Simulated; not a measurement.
# Zr (P6_3/mmc, 2 atoms in the cell): energy less the reference against volume, fitted and tested on a withheld row

System: Zr (P6_3/mmc, 2 atoms in the cell), 2 Zr in the cell. From the study “Phonons of Zr (P6_3/mmc, 2 atoms in the cell) against volume”.

Method: DFT PBEsol, scalar-relativistic, plane waves, PAW; PAW set soft_1. Settings shared by all rows: cutoff 420 eV, 15×15×8 k-mesh. The PAW files were made for PBE; the program adapts parts of them to the functional of the run, but their partial waves stay those of PBE, an approximation that was not tested in this session. Only the zone centre was solved, so an instability at another wavevector cannot show here.

Each row is one cell with its response, relaxed at fixed volume as far as symmetry leaves anything free; energies are extrapolated to zero smearing, and E0 is that at rest; shape and atoms are relaxed in each cell where symmetry leaves them free; all runs use 15×15×8 k points and Methfessel-Paxton smearing of 0.2 eV.

The table, with one value held back:

```tsv
volume (Å³/atom)	energy less the reference (meV/atom)
20.216	78.42
20.665	?
21.115	26.82
21.564	11.64
22.013	2.84
22.238	0.71
22.462	0.00
22.912	2.66
23.361	10.41
23.81	22.82
```

**Question.** Choose a law, fit it, and give the withheld energy less the reference (volume = 20.665 Å³/atom).

**Law.** Energy against volume follows the Birch–Murnaghan form, which is a polynomial in the Eulerian strain: third order, a cubic in t = (V/22.238)^(−2/3) − 1. In symbols, E = c0 + c1 t + c2 t² + c3 t³, with energy less the reference in meV/atom.

**Fit.** Least squares on 9 rows gives c0 = 0.71665, c1 = 210.269, c2 = 15465 and c3 = -9455.94.

```tsv
volume (Å³/atom)	t	computed	fit	computed − fit
20.216	0.065615	78.42	78.424	-0.004
21.115	0.03515	26.82	26.804	0.016
21.564	0.02073	11.64	11.637	0.003
22.013	0.0068026	2.84	2.860	-0.020
22.238	0	0.71	0.717	-0.007
22.462	-0.0066594	0.00	0.005	-0.005
22.912	-0.019709	2.66	2.652	0.008
23.361	-0.03231	10.41	10.386	0.024
23.81	-0.044514	22.82	22.835	-0.015
```

The slope vanishes at t = -0.006756, so the minimum lies at V = 22.238 × (1 + t)^(−3/2) = 22.47 Å³/atom. There B = V d²E/dV² = (4/9)(1 + t)² (d²E/dt²) / V = 97.9 GPa.

**Prediction.** At volume = 20.665 Å³/atom, t = 0.050123, so the law predicts 48.918 meV/atom. The computed value is 48.89 meV/atom, 0.028 below the prediction. The row lies between fitted rows, so this is an interpolation. The miss is 2.1 times the rms residual of the fit, 0.013.

Measured cost of this study's runs, whether or not they are used above (PBEsol, Zr, 2 atoms, k-mesh 15×15×8, cutoff 420 eV), all on 4 threads of Arm Neoverse N1, shared host:

| run | runs | wall time |
| --- | --- | --- |
| cell relaxation | 11 | 6.1 to 13 s each |
| DFPT phonons | 10 | 27 to 31 s each |

[Logs are printed without paths, hosts, clocks, repeated set-up lines and the standing remarks that a program may print on its own settings, such as how far it seeks lower states.]

[Hosts, paths, dates, database ids (printed as entryN), source tags and the programs' standing remarks are cut or masked in the printed files.]
